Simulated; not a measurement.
# The substitutional impurity Br_F in YF3 (Pnma) at charge +1, part 2 of 2

Wanted: the geometry of Br_F at charge +1 in YF3 (Pnma), and the states that it brings. We take a cell of 64 host atoms with 1 F taken out and 1 Br put in.

Plane-wave PAW DFT, PBEsol and r2SCAN; relaxation and single points of a defect supercell at fixed charge in a uniform background.

So far: The structure; Geometry, PBEsol.

**2. Geometry, PBEsol (continued)**

Level of this step: plane-wave PAW DFT, PBEsol; relaxation of all atoms of a defect supercell at fixed charge in a uniform background.

Step by step:

| step | energy less that of the first step (eV) | largest force component (eV/Å) |
| --- | --- | --- |
| 1 | 0.0000 | 7.5829 |
| 2 | -3.4643 | 1.8963 |
| 3 | -4.3937 | 0.3363 |
| 4 | -4.5236 | 0.1944 |
| 5 | -4.5512 | 0.0551 |
| 6 | -4.5545 | 0.0264 |
| 7 | -4.5550 | 0.0070 |

The atoms that moved most (Å, from the sites as typed, ahead of the random displacement, the mean shift of all atoms taken out):

| atom | dx | dy | dz | length |
| --- | --- | --- | --- | --- |
| Y37 | -0.111 | -0.364 | 0.235 | 0.447 |
| Y40 | 0.032 | 0.250 | -0.346 | 0.428 |
| Br58 | 0.332 | -0.164 | 0.029 | 0.372 |
| F56 | 0.044 | -0.169 | 0.097 | 0.200 |
| F12 | 0.015 | 0.185 | -0.010 | 0.186 |
| F63 | -0.138 | -0.115 | -0.005 | 0.180 |
| Y36 | -0.119 | 0.088 | 0.082 | 0.169 |
| F18 | 0.037 | 0.013 | -0.153 | 0.158 |

The largest force component ends at 0.0070 eV/Å, within the tolerance of 0.02 eV/Å. The energy fell by 4.56 eV, counted from the randomly displaced start.

Neighbours of Br58 at the end:

| atom | distance (Å) |
| --- | --- |
| F60 | 2.456 |
| F28 | 2.528 |
| F50 | 2.632 |
| Y37 | 2.633 |
| Y40 | 2.634 |
| F56 | 2.738 |
| F51 | 2.754 |
| F47 | 2.761 |
| F42 | 2.784 |
| Y36 | 2.801 |
| F22 | 2.803 |

**3. Levels and charges at this geometry**

The relaxed structure is kept and the sampling changed to a 2×2×2 shifted mesh. This run also reports how far each state near the gap is spread, and the spin density at the nuclei.

The sampling is now a 2×2×2 shifted mesh.

File qp1_M1.point/input.yaml:

```yaml
crystal:
  checkpoint: "../qp1_M1.relax.run"
  host: checkpoint
total_charge: 1
basis:
  ecutwfc: 420
  xc_grid: 2
hamiltonian:
  xc: pbesol
kpoints:
  mp_grid: { grid: [2, 2, 2], shift: [0.5, 0.5, 0.5] }
magnetization:
  spin_polarized: true
  initial_magnetization: 1
  spin_locking: { lock_magnetization: hard }
scf:
  occupations: { method: fermi_dirac, width: 0.01 }
  max_iter: 80
output:
  forces: true
  eigenvalues: true
  charged_corrections:
    epsilon: [2.82, 2.74, 2.68]
    static_epsilon: [10.04, 9.91, 15.72]
    defect_position: [0.614101, 0.449042, 0.689005]
  eigenstates: { localisation: true }
  populations: true
  efg: {}
checkpoint:
  read: "../qp1_M1.relax.run"
  write: "../qp1_M1.point.run"
  compress: false
  write_wavefunctions: false
  write_every: 100000
```

Launch:

```sh
dft run input.yaml --threads 4 --pin off --max-ram 7536MiB --backend cpu --events-out ev --progress --plain --runs-dir out
```

Numbers of over 12 decimals in the logs are rounded to 6 here.

Log:

```text
[...]
crystal.checkpoint: the structure is that of <dir>, a `relax` run, at its step 7: its result, under pbesol at a charge of 1 e; 64 atoms read, 0 with a starting moment; crystal.structure_sha256 for this input is
Y: output.efg is read without spin–orbit coupling, which moves field gradients at and beside such atoms by some per cent and up to a factor of two; PAW files take it under magnetization.noncollinear and magnetization.spin_orbit
[...]
Crystal: 64 atoms, lattice volume = 756.720 Å³
Basis set: ecut = 420 eV, 14795 PW (Γ), exchange–correlation on 128×128×120 points (8 copies of the dense FFT grid, shifted against one another)
Bands: 320, of which v1, the nominal top of the filled ones, is band 256 counted from 1 (255 counted from 0)
Symmetry: 1 space group operations
[...]
k-points: 4 of 8 (time reversal used)
[...]
Stability of the state it starts from, as read at its close in the collinear treatment: not read negative (Ritz values of 1 − χ₀K, real part plus size of imaginary part, from 1.1 to 1.4, by its mixing steps under no symmetry); [...]
Starting moments: Σ|m| = 1 μB on 64 of 64 sites; this step starts from the density that it was given
[...]
iter 1 solved again at ethr=4.22e-8 eV; its pass at ethr=3.10e-3 eV (dr2=2.15e-4 eV) is discarded
[...]
SCF iter   6: F=-101214.782548 eV  HF=-101214.782548 eV  |F-HF|=9.75e-10  |Δ(HF+E_count)|=   2.69e-9  Δρ=4.39e-7 (↑3.67e-7 ↓4.39e-7)  dr2=3.29e-9  dr2_m=2.25e-10  M=1.000 μB ∫|m|=1.094 μB  ethr=1.01e-11  ⟨swp⟩=3.2  Hψ=5969  notcnv=0
SCF 1 converged in 6 iterations: F = -101214.782548 eV  dr2 = 3.29e-9
[...]
SCF converged after 6 iterations
[...]
Magnetization: 1.0000 μB (256.0000 up, 255.0000 down)
Absolute magnetization: 1.0830 μB (∫|ρ↑−ρ↓|, with the PAW one-centre terms)
[...]
Per-site moments (μB) at R_I (Å): [(0.000149085, 0.923091), (-6.590349283430343e-5, 0.934227), (-3.426618773491866e-6, 0.925741), [... 61 left out ...]
Free energy (F): -101214.782548 eV
[...]
Internal energy: -101214.782548 eV  (E = F + TS)
E sigma→0 (E₀):  -101214.782548 eV
Fermi energy:    7.149170 (↑ 10.065965, ↓ 7.144242) eV
[...]
--- Forces (eV/Å), atoms counted from 1 ---
  atom   1  Y      0.00074623     0.00165777     0.00174020
  atom   2  Y      0.00089251    -0.00666030     0.00275607
  [... 19 atoms left out ...]
  atom  22  F     -0.00140363     0.00221410    -0.00568067
  [... 5 atoms left out ...]
  atom  28  F      0.00026841     0.00227875    -0.00070339
  [... 7 atoms left out ...]
  atom  36  Y      0.00126571     0.00508131    -0.00525617
  atom  37  Y      0.00769892    -0.00233657    -0.00336066
  [... 2 atoms left out ...]
  atom  40  Y     -0.01030038    -0.00079502    -0.00018345
  [... 1 atom left out ...]
  atom  42  F      0.00074478    -0.00026397     0.00158474
  [... 4 atoms left out ...]
  atom  47  F      0.00485518     0.00458567    -0.00378700
  [... 3 atoms left out ...]
  atom  51  F     -0.00491194    -0.00269608    -0.00361258
  [... 6 atoms left out ...]
  atom  58  Br    -0.00863867    -0.00006390    -0.00431070
  [... 1 atom left out ...]
  atom  60  F      0.00514115    -0.00425846     0.01214511
  [... 4 atoms left out ...]
  max |Σ_I F_I| component: 1.18e-5 eV/Å
--- PAW observables at the nuclei: V_zz in 10²¹ V/m², potentials from the cell's mean, atoms counted from 1 ---
  [... 42 lines on atoms farther from the defect left out ...]
  atom  22  F  V_zz =    -4.809004   η = 0.5463   by run symmetry: allowed
            electrostatic potential = -740.281569 V   contact ρ = 3109.424221 e/Å³   contact ρ_s (e/Å³): all electrons +0.095601, valence +0.164485
  [... 10 lines on atoms farther from the defect left out ...]
  atom  28  F  V_zz =    +3.462493   η = 0.7686   by run symmetry: allowed
[...]
atom  36  Y  V_zz =    +7.875371   η = 0.7232   by run symmetry: allowed
[...]
atom  37  Y  V_zz =    +4.524138   η = 0.6221   by run symmetry: allowed
[...]
atom  40  Y  V_zz =    +8.732126   η = 0.3961   by run symmetry: allowed
[...]
atom  42  F  V_zz =    -5.088546   η = 0.2692   by run symmetry: allowed
[...]
atom  47  F  V_zz =    -5.374634   η = 0.6815   by run symmetry: allowed
[...]
atom  51  F  V_zz =    -3.984172   η = 0.9944   by run symmetry: allowed
[...]
atom  58  Br V_zz =   +66.019846   η = 0.1501   by run symmetry: allowed
[...]
atom  60  F  V_zz =    -4.534608   η = 0.3073   by run symmetry: allowed
[...]
F Makov-Payne    = n/a  (the rows are of the electrons' constant alone; dft place-levels tells what screens the charge)
[...]
--- Band table (eV; the first three rows and the last of 8) ---
[...]
[... further k-points left out ...]
--- Löwdin populations: 64 sites ---
  site symbol       q [e]    m [muB]
     0      Y      9.6180     0.0002
     1      Y      9.6022    -0.0005
  [... 19 atoms left out ...]
    21      F      7.4368     0.0339
  [... 5 atoms left out ...]
    27      F      7.4115     0.0723
  [... 7 atoms left out ...]
    35      Y      9.6941    -0.0021
    36      Y      9.7789    -0.0066
  [... 2 atoms left out ...]
    39      Y      9.7570    -0.0029
  [... 1 atom left out ...]
    41      F      7.4452     0.0048
  [... 4 atoms left out ...]
    46      F      7.4481     0.0020
  [... 3 atoms left out ...]
    50      F      7.4497     0.0508
  [... 6 atoms left out ...]
    57     Br      6.5085     0.6437
  [... 1 atom left out ...]
    59      F      7.4116     0.1038
  [... 4 atoms left out ...]
  spilling = 0.002728 (of n_electrons = 511.000000)
```

Wall time 2.5 min (4 threads of Arm Neoverse V2, shared host); peak memory 4.8 GiB.

Under PBEsol at a 2×2×2 shifted mesh the largest force component on this structure is 0.01 eV/Å.

From eigenstates.tsv, first k-point; energies on the run's zero. The participation number counts the atoms that a state is spread over, of 64; bands count from 0.

| spin | band | energy (eV) | occupation | participation | largest share on | share |
| --- | --- | --- | --- | --- | --- | --- |
| down | 249 | 5.736 | 1.00 | 26.6 | F24 | 0.09 |
| down | 250 | 5.755 | 1.00 | 23.4 | F14 | 0.10 |
| down | 251 | 5.785 | 1.00 | 15.6 | F23 | 0.18 |
| down | 252 | 5.830 | 1.00 | 13.4 | F52 | 0.14 |
| down | 253 | 6.337 | 1.00 | 5.6 | Br58 | 0.38 |
| down | 254 | 6.736 | 1.00 | 3.7 | Br58 | 0.48 |
| down | 255 | 7.546 | 0.00 | 2.9 | Br58 | 0.56 |
| down | 256 | 13.404 | 0.00 | 4.3 | Y40 | 0.47 |
| down | 257 | 13.497 | 0.00 | 8.1 | Y37 | 0.27 |
| down | 258 | 13.698 | 0.00 | 7.7 | Y36 | 0.34 |
| down | 259 | 13.839 | 0.00 | 22.3 | Y37 | 0.10 |
| up | 250 | 5.744 | 1.00 | 24.9 | F14 | 0.08 |
| up | 251 | 5.777 | 1.00 | 13.8 | F23 | 0.19 |
| up | 252 | 5.823 | 1.00 | 12.8 | F52 | 0.13 |
| up | 253 | 6.168 | 1.00 | 6.2 | Br58 | 0.36 |
| up | 254 | 6.565 | 1.00 | 3.9 | Br58 | 0.45 |
| up | 255 | 6.741 | 1.00 | 3.7 | Br58 | 0.49 |
| up | 256 | 13.387 | 0.00 | 4.4 | Y40 | 0.46 |
| up | 257 | 13.474 | 0.00 | 7.9 | Y37 | 0.26 |
| up | 258 | 13.680 | 0.00 | 7.1 | Y36 | 0.35 |
| up | 259 | 13.831 | 0.00 | 22.6 | Y37 | 0.10 |
| up | 260 | 13.867 | 0.00 | 12.5 | Y36 | 0.23 |

Under PBEsol at the first k-point of a 2×2×2 shifted mesh, the highest filled state is spin up, spread over 4 of 64 atoms, and the lowest empty one, 0.80 eV above it, is spin down, spread over 3 of 64 atoms.

Löwdin populations of the atoms near the centre, and their excess over far atoms of the same element, which can also hold differences between inequivalent host sites (the log counts sites from 0):

| atom | distance from the centre (Å) | electrons | excess |
| --- | --- | --- | --- |
| Br58 | 0.38 | 6.508 | - |
| Y36 | 2.44 | 9.694 | 0.070 |
| F47 | 2.54 | 7.448 | 0.026 |
| F22 | 2.57 | 7.437 | 0.015 |
| F42 | 2.59 | 7.445 | 0.023 |
| F60 | 2.65 | 7.412 | -0.010 |
| Y40 | 2.66 | 9.757 | 0.133 |
| F28 | 2.67 | 7.411 | -0.011 |

The largest moments in the atoms' spheres: Br58 0.45, F60 0.10, F28 0.07, F50 0.06, F51 0.05, F22 0.03 μB.

Contact couplings A = (2/3) μ0 ge μB gN μN ρs / (2S h), for each element's most abundant magnetic isotope:

| atom | isotope | distance from the centre (Å) | contact spin density (e/Å³) | A (MHz) |
| --- | --- | --- | --- | --- |
| F60 | 19F | 2.65 | 0.311 | 193.9 |
| F28 | 19F | 2.67 | 0.195 | 121.3 |
| F50 | 19F | 2.82 | 0.181 | 112.8 |
| F51 | 19F | 2.70 | 0.120 | 74.7 |
| F22 | 19F | 2.57 | 0.0956 | 59.6 |
| Br58 | 79Br | 0.38 | 0.172 | 28.6 |
| F54 | 19F | 2.80 | 0.0412 | 25.7 |
| F24 | 19F | 5.14 | 0.0151 | 9.4 |
| F56 | 19F | 3.08 | -0.00971 | -6.1 |
| F47 | 19F | 2.54 | -0.00809 | -5.0 |

**4. Single point, r2SCAN**

r2SCAN on the same structure is run to see how far the result rests on the functional, though not on the errors that semilocal functionals share; the sampling changes too, to one point at (¼, ¼, ¼), so differences hold both changes.

The sampling is now one point at (¼, ¼, ¼).

File qp1_M1.r2scan/input.yaml:

```yaml
crystal:
  checkpoint: "../qp1_M1.relax.run"
  host: checkpoint
total_charge: 1
basis:
  ecutwfc: 500
  xc_grid: 2
hamiltonian:
  xc: r2scan
kpoints:
  mp_grid: { grid: [1, 1, 1], shift: [0.25, 0.25, 0.25] }
magnetization:
  spin_polarized: true
  initial_magnetization: 1
  spin_locking: { lock_magnetization: hard }
scf:
  occupations: { method: fermi_dirac, width: 0.01 }
  max_iter: 80
output:
  forces: true
  eigenvalues: true
  charged_corrections:
    epsilon: [2.82, 2.74, 2.68]
    static_epsilon: [10.04, 9.91, 15.72]
    defect_position: [0.614101, 0.449042, 0.689005]
checkpoint:
  write: "../qp1_M1.r2scan.run"
  compress: false
  write_wavefunctions: false
  write_every: 100000
```

Log:

```text
[...]
Warning: This run holds its total moment fixed (magnetization.spin_locking.lock_magnetization: hard) and mixes its density by anderson or broyden (scf.mixing.algorithm, typed or taken by auto). [...]
[...]
Crystal: 64 atoms, lattice volume = 756.720 Å³
Basis set: ecut = 500 eV, 19153 PW (Γ), exchange–correlation on 144×144×128 points (8 copies of the dense FFT grid, shifted against one another)
Bands: 320, of which v1, the nominal top of the filled ones, is band 256 counted from 1 (255 counted from 0)
Symmetry: 1 space group operations
[...]
k-points: 1
[...]
Starting moments: Σ|m| = 1 μB on 1 of 64 sites
[...]
--- Forces (eV/Å), atoms counted from 1 ---
  atom   1  Y      0.01224892    -0.02433611    -0.00834013
  atom   2  Y     -0.01655478     0.01425801    -0.00996513
  [... 19 atoms left out ...]
  atom  22  F     -0.05985482    -0.00311364     0.02202550
  [... 5 atoms left out ...]
  atom  28  F     -0.01648925     0.04885830    -0.01551138
  [... 7 atoms left out ...]
  atom  36  Y     -0.03730547     0.01944261    -0.00004717
  atom  37  Y      0.03692546    -0.05839430    -0.00626884
  [... 2 atoms left out ...]
  atom  40  Y      0.00202056     0.02822471    -0.05568573
  [... 1 atom left out ...]
  atom  42  F      0.03866159     0.01415063     0.00085717
  [... 4 atoms left out ...]
  atom  47  F     -0.02368919     0.05410738    -0.03381503
  [... 3 atoms left out ...]
  atom  51  F      0.02701126    -0.02792010    -0.00115429
  [... 6 atoms left out ...]
  atom  58  Br     0.02447829    -0.02732902     0.00125643
  [... 1 atom left out ...]
  atom  60  F     -0.02787165     0.00146291     0.03733320
  [... 4 atoms left out ...]
  max |Σ_I F_I| component: 5.10e-3 eV/Å
[...]
--- Band table (eV) ---
[...]
[key lines of the parts left out:]
SCF converged after 15 iterations
Magnetization: 1.0000 μB (256.0000 up, 255.0000 down)
Free energy (F): -102759.058854 eV
Fermi energy:    6.958340 (↑ 9.951023, ↓ 6.958340) eV
```

The job ended after 96 s (4 threads; peak memory 3.3 GiB; 6.3 min of CPU time).

Under r2SCAN at one point at (¼, ¼, ¼) the largest force component on this structure is 0.06 eV/Å. Filled and empty levels lie 1.28 eV apart, against 0.81 eV under PBEsol at the same k-points.

The largest moments in the atoms' spheres: Br58 0.50, F60 0.10, F28 0.07, F50 0.06, F51 0.04, F22 0.03 μB.

From the caveats of place-levels on the PBEsol run of this state at a 2×2×2 shifted mesh, each cut to its opening words:

- charge +1 (1 μB): its displacements don't fall off away from the defect: farther atoms stand 0.059 Å off the host's places

**5. Outcome**

* charge: +1
* total moment: 1.00 μB, locked in the input
* energy gained in the first finished relaxation of this state as set up: 4.56 eV, from the randomly displaced start
* largest displacement from the ideal sites (PBEsol): 0.45 Å
* neighbours of Br58 (PBEsol): F 2.46, F 2.53, F 2.63, Y 2.63, Y 2.63, F 2.74, F 2.75, F 2.76, F 2.78 Å
* correction by place-levels, image charge and alignment (PBEsol): 0.44 eV
* move of Br58 off its site: 0.37 Å
* highest filled state at the first k-point: spin up, spread over 4 of 64 atoms
* lowest empty state at the first k-point: 0.80 eV above it, spin down, spread over 3 of 64 atoms
* largest moment in an atom's sphere: 0.45 μB on Br58
* largest contact hyperfine coupling: 194 MHz (19F, F60)
* largest moment in an atom's sphere: 0.50 μB on Br58

**Reading.** At charge +1 the cell relaxes by 4.56 eV from its start (a figure that depends in part on that start) in its first finished relaxation; after the last one (PBEsol) atoms stand up to 0.45 Å from the ideal sites; at the first k-point the highest filled state is spread over 4 of 64 atoms and the lowest empty one lies 0.80 eV above it. place-levels (PBEsol) holds charge +1 at 1 μB, and puts (+1/0) at 1.38 eV above the valence top, with a gap of 7.89 eV. The energy fell by 4.555 eV from the randomly displaced start; against the sites as typed, Y37 ends farthest off, by 0.45 Å, once the mean shift is taken out. Against a neutral run at the same places, place-levels reads the difference in charge as narrow (1.33 Å where it is widest against the cell, wide from 1.51 Å); the carrier so read can be that of either run. Keep in mind: the images are only 8.7 Å apart; PBEsol makes the gap too small and tends to spread out bound carriers.

[Logs are printed without paths, hosts, clocks, repeated set-up lines and the standing remarks that a program may print on its own settings, such as how far it seeks lower states.]

[Hosts, paths, dates, database ids (printed as entryN), source tags and the programs' standing remarks are cut or masked in the printed files.]

[A defect's name tells the site on which it was built; relaxed atoms can leave that site.]

[For some hosts the program warned that the k-mesh of the response run may be too coarse for force constants and the static dielectric constant; such warnings are not shown here.]
